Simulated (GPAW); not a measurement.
# VO2: what the settings do to the optical spectrum

Aim: to see which settings the spectrum of VO2 depends on, and what each costs. The cell comes from an older database entry, whose edges can differ from later determinations, mostly by under a per cent.

Method: DFT, PBE, plane-wave PAW (GPAW data sets), scalar-relativistic, RPA, optical limit, in GPAW 26.7.0.

Report form: the programs' logs are mostly left out.

### 1. Set-up

It takes space group P2/m (No. 10, monoclinic). The conventional cell has a = 4.506 Å, b = 2.899 Å, c = 4.617 Å, α = 90.00°, β = 91.79°, γ = 90.00°. Nearest to V lie 6 O at 1.82 to 1.99 Å. Nearest to V lie 6 O at 1.81 to 2.06 Å. Nearest to O lie 3 V at 1.81 to 1.99 Å. O has 3 V at 1.82 to 2.06 Å nearest. Farther neighbours and most contacts between anions are not listed.

As a file:

```cif
data_structure
_symmetry_space_group_name_H-M 'P2/m'
_symmetry_Int_Tables_number 10
_cell_length_a 4.5060
_cell_length_b 2.8990
_cell_length_c 4.6170
_cell_angle_alpha 90.000
_cell_angle_beta 91.790
_cell_angle_gamma 90.000
_cell_volume 60.28
loop_
_atom_site_label
_atom_site_type_symbol
_atom_site_symmetry_multiplicity
_atom_site_Wyckoff_symbol
_atom_site_fract_x
_atom_site_fract_y
_atom_site_fract_z
_atom_site_occupancy
V1 V 1 h 0.50000 0.50000 0.50000 1
V2 V 1 a 0.00000 0.00000 0.00000 1
O1 O 2 m 0.27400 0.00000 0.29600 1
O2 O 2 n 0.23900 0.50000 0.79400 1
```

### 2. Ground state

The self-consistent density comes first; it also tells whether there is a gap, which decides the occupations and the need for a Drude term.

This step: DFT, PBE, plane-wave PAW (GPAW data sets), scalar-relativistic, ground state (GPAW 26.7.0).

File gs.py:

```python
from ase import Atoms
from ase.dft.bandgap import bandgap
from gpaw import GPAW, PW, FermiDirac

atoms = Atoms(['V', 'V', 'O', 'O', 'O', 'O'],
              cell=[[4.506000000000, 0.000000000000, 0.000000000000],
                    [0.000000000000, 2.899000000000, 0.000000000000],
                    [-0.144218051600, 0.000000000000, 4.614747030300]],
              scaled_positions=[[0.500000000000, 0.500000000000, 0.500000000000],
                                [0.000000000000, 0.000000000000, 0.000000000000],
                                [0.274000000000, 0.000000000000, 0.296000000000],
                                [0.726000000000, 0.000000000000, 0.704000000000],
                                [0.239000000000, 0.500000000000, 0.794000000000],
                                [0.761000000000, 0.500000000000, 0.206000000000]],
              pbc=[True, True, True])
atoms.set_initial_magnetic_moments([2.0, 2.0, 0.0, 0.0, 0.0, 0.0])
atoms.calc = GPAW(mode=PW(400), xc='PBE', kpts={'size': (5, 8, 5), 'gamma': True},
                  occupations=FermiDirac(0.05), maxiter=150, txt='gs.txt')
print('energy (eV)', atoms.get_potential_energy())
print('Fermi level (eV)', atoms.calc.get_fermi_level())
print('valence electrons', atoms.calc.get_number_of_electrons())
print('gap (eV)', bandgap(atoms.calc, output=None)[0])
print('direct gap (eV)', bandgap(atoms.calc, direct=True, output=None)[0])
print('moments', atoms.get_magnetic_moments().round(3).tolist())
atoms.calc.write('gs.gpw')
```

The run is started by

```bash
$ OMP_NUM_THREADS=1 python gs.py
```

The job ended after 2.5 min (1 thread of Arm Neoverse V1, shared host; peak memory 0.25 GiB).

Numbers from this step:

```
energy       : -43.80 eV
Fermi energy : 6.653 eV
electrons    : 50
site moments : 0.967, 1.076, -0.037, -0.037, -0.042, -0.042 μB
```

There are states at the Fermi level within the smearing, so the occupations stay smeared and the carriers get a Drude term.

### 3. Bands for the response

At the fixed density, many empty bands are solved on the mesh of the response, since the spectrum sums over them.

This step: DFT, PBE, plane-wave PAW (GPAW data sets), scalar-relativistic, bands at fixed density (GPAW 26.7.0).

File nscf.py:

```python
from ase.dft.bandgap import bandgap
from gpaw import GPAW, FermiDirac

calc = GPAW('gs.gpw').fixed_density(kpts={'size': (8, 12, 8), 'gamma': True}, nbands=53, convergence={'bands': 47},
                                    occupations=FermiDirac(0.05), txt='nscf.txt')
print('gap (eV)', bandgap(calc, output=None)[0])
print('direct gap (eV)', bandgap(calc, direct=True, output=None)[0])
print('top band over the Fermi level (eV)', min(calc.get_eigenvalues(kpt=k)[46] for k in range(len(calc.get_ibz_k_points()))) - calc.get_fermi_level())
calc.write('full.gpw', mode='all')
```

The run is started by

```bash
$ OMP_NUM_THREADS=1 python nscf.py
```

It took 9.3 min on 1 thread; peak memory 0.71 GiB.

### 4. Dielectric function, RPA

Local fields let the induced charge screen the field inside the cell, which as a rule lowers ε, most along directions where the density is uneven.

This step: DFT, PBE, plane-wave PAW (GPAW data sets), scalar-relativistic, RPA, optical limit (GPAW 26.7.0).

File df.py:

```python
from gpaw.response.df import DielectricFunction

df = DielectricFunction('full.gpw', frequencies={'type': 'nonlinear', 'domega0': 0.03, 'omega2': 8},
                        ecut=50,
                        eta=0.1,
                        nbands=47,
                        rate=0.05,
                        txt='df.txt')
for direction in ['x', 'y', 'z']:
    df.get_dielectric_function(xc='RPA', direction=direction, filename=f'df_{direction}.csv')
```

The run is started by

```bash
$ OMP_NUM_THREADS=1 python df.py
```

Elapsed: 2.2 min, on 1 thread; peak memory 0.34 GiB.

Sum at mesh points, not converged in k. Im ε against photon energy; read off at these points:

```tsv
photon energy (eV)	E ∥ x	E ∥ y	E ∥ z
0.50	19.5	13.4	20.1
1.00	6.58	9.44	6.55
1.50	3.46	3.66	3.30
2.00	2.51	1.65	2.66
2.50	4.52	3.87	4.40
3.00	8.81	6.34	10.1
3.10	9.00	6.50	10.1
3.50	7.74	5.25	8.32
4.00	8.00	5.41	8.50
4.50	7.28	5.76	7.78
5.00	5.94	4.24	6.40
5.50	5.08	4.23	5.41
6.00	4.62	5.63	4.99
6.50	4.34	6.40	4.49
6.76	4.38	7.55	4.50
7.00	4.35	6.87	4.57
7.50	3.61	5.90	3.67
8.00	2.90	4.45	2.95
8.50	2.31	2.47	2.33
9.00	1.64	1.72	1.69
9.50	1.21	1.07	1.21
10.00	0.934	0.621	0.949
10.50	0.827	0.785	0.864
11.00	0.864	0.681	0.974
11.50	0.865	0.590	1.03
12.00	1.10	0.523	1.02
12.50	1.16	0.680	1.10
13.00	1.18	1.03	1.09
13.50	1.21	1.02	1.14
14.00	1.27	0.977	1.19
14.50	1.29	1.37	1.20
```

The Im ε (E ∥ x) has a distinct peak at 3.10 eV. 

### 5. Fewer bands

Transitions reach only as high as the empty bands summed, and the bands left out also lower the static response.

df.py: that of step 4 with these lines changed.

```diff
@@ -5,6 +5,6 @@
                         eta=0.1,
-                        nbands=47,
+                        nbands=32,
                         rate=0.05,
                         txt='df.txt')
-for direction in ['x', 'y', 'z']:
+for direction in ['x']:
     df.get_dielectric_function(xc='RPA', direction=direction, filename=f'df_{direction}.csv')
```

The run is started by

```bash
$ OMP_NUM_THREADS=1 python df.py
```

The job ended after 69 s (1 thread; peak memory 0.34 GiB).

The runs together. Im ε against photon energy; read off at these points:

```tsv
photon energy (eV)	base run	fewer bands
0.50	19.5	19.5
1.00	6.58	6.53
1.50	3.46	3.42
2.00	2.51	2.48
2.50	4.52	4.44
3.00	8.81	8.64
3.10	9.00	8.79
3.50	7.74	7.31
4.00	8.00	7.11
4.50	7.28	6.46
5.00	5.94	5.44
5.50	5.08	4.83
6.00	4.62	4.26
6.50	4.34	3.57
7.00	4.35	3.08
7.50	3.61	2.08
8.00	2.90	1.19
8.50	2.31	-
9.00	1.64	-
9.50	1.21	-
10.00	0.934	-
10.50	0.827	-
11.00	0.864	-
11.50	0.865	-
12.00	1.10	-
12.50	1.16	-
13.00	1.18	-
13.50	1.21	-
14.00	1.27	-
14.50	1.29	-
```

The Im ε (base run) has a distinct peak at 3.10 eV. 

### 6. Coarser mesh, 6×8×6

The spectrum is a sum over the zone, so the mesh is the first thing to converge.

This step: DFT, PBE, plane-wave PAW (GPAW data sets), scalar-relativistic, bands at fixed density (GPAW 26.7.0).

nscf.py: that of step 3 with these lines changed.

```diff
@@ -3,3 +3,3 @@
 
-calc = GPAW('gs.gpw').fixed_density(kpts={'size': (8, 12, 8), 'gamma': True}, nbands=53, convergence={'bands': 47},
+calc = GPAW('gs.gpw').fixed_density(kpts={'size': (6, 8, 6), 'gamma': True}, nbands=53, convergence={'bands': 47},
                                     occupations=FermiDirac(0.05), txt='nscf.txt')
```

The run is started by

```bash
$ OMP_NUM_THREADS=1 python nscf.py
```

Wall time 3.9 min (1 thread); peak memory 0.39 GiB.

### 7. Dielectric function on the coarser mesh, 6×8×6

This step: DFT, PBE, plane-wave PAW (GPAW data sets), scalar-relativistic, RPA, optical limit (GPAW 26.7.0).

df.py: that of step 5 with these lines changed.

```diff
@@ -5,3 +5,3 @@
                         eta=0.1,
-                        nbands=32,
+                        nbands=47,
                         rate=0.05,
```

The run is started by

```bash
$ OMP_NUM_THREADS=1 python df.py
```

The job ended after 55 s (1 thread; peak memory 0.3 GiB).

The sum runs over mesh points 0.27 Å⁻¹ apart with no interpolation, so peaks are partly noise of the mesh, and the Drude plasma energy, a sum over the Fermi surface, isn't converged.

The runs together. Im ε against photon energy; read off at these points:

```tsv
photon energy (eV)	base run	dielectric function on the coarser mesh, 6×8×6
0.50	19.5	25.2
1.00	6.58	7.95
1.50	3.46	3.67
2.00	2.51	2.54
2.50	4.52	5.02
3.00	8.81	8.40
3.10	9.00	8.07
3.38	8.39	9.00
3.50	7.74	8.58
4.00	8.00	7.53
4.50	7.28	7.41
5.00	5.94	5.85
5.50	5.08	5.01
6.00	4.62	4.78
6.50	4.34	4.44
7.00	4.35	4.36
7.50	3.61	3.58
8.00	2.90	2.98
8.50	2.31	2.24
9.00	1.64	1.66
9.50	1.21	1.12
10.00	0.934	1.03
10.50	0.827	0.813
11.00	0.864	0.774
11.50	0.865	0.938
12.00	1.10	1.04
12.50	1.16	1.32
13.00	1.18	1.10
13.50	1.21	1.18
14.00	1.27	1.26
14.50	1.29	1.38
```

### 8. Results

In words: The carriers' damping of 0.05 eV is typed, not computed; it shapes the response at the lowest energies. The magnetic state comes from one start and need not be the lowest. In this version of GPAW the matrix elements of the optical limit are incomplete, which can lower ε − 1 by up to a tenth where first-row anions or d states rule, and shift it by more in d metals. GPAW's carrier term has the form −ωp²/(ω + i·rate)², which damps like twice the rate and fails at low energy, so the curves leave the lowest energies out. In the base run the sum runs over mesh points 0.18 Å⁻¹ apart with no interpolation, so peaks are partly noise of the mesh, and the Drude plasma energy, a sum over the Fermi surface, isn't converged.

[Machine, clock and banner lines and Python warnings are left out of the logs.]

[Logs are printed without paths, hosts, clocks, repeated set-up lines and the standing remarks that a program may print on its own settings, such as how far it seeks lower states.]

[Hosts, paths, dates, database ids (printed as entryN), source tags and the programs' standing remarks are cut or masked in the printed files.]
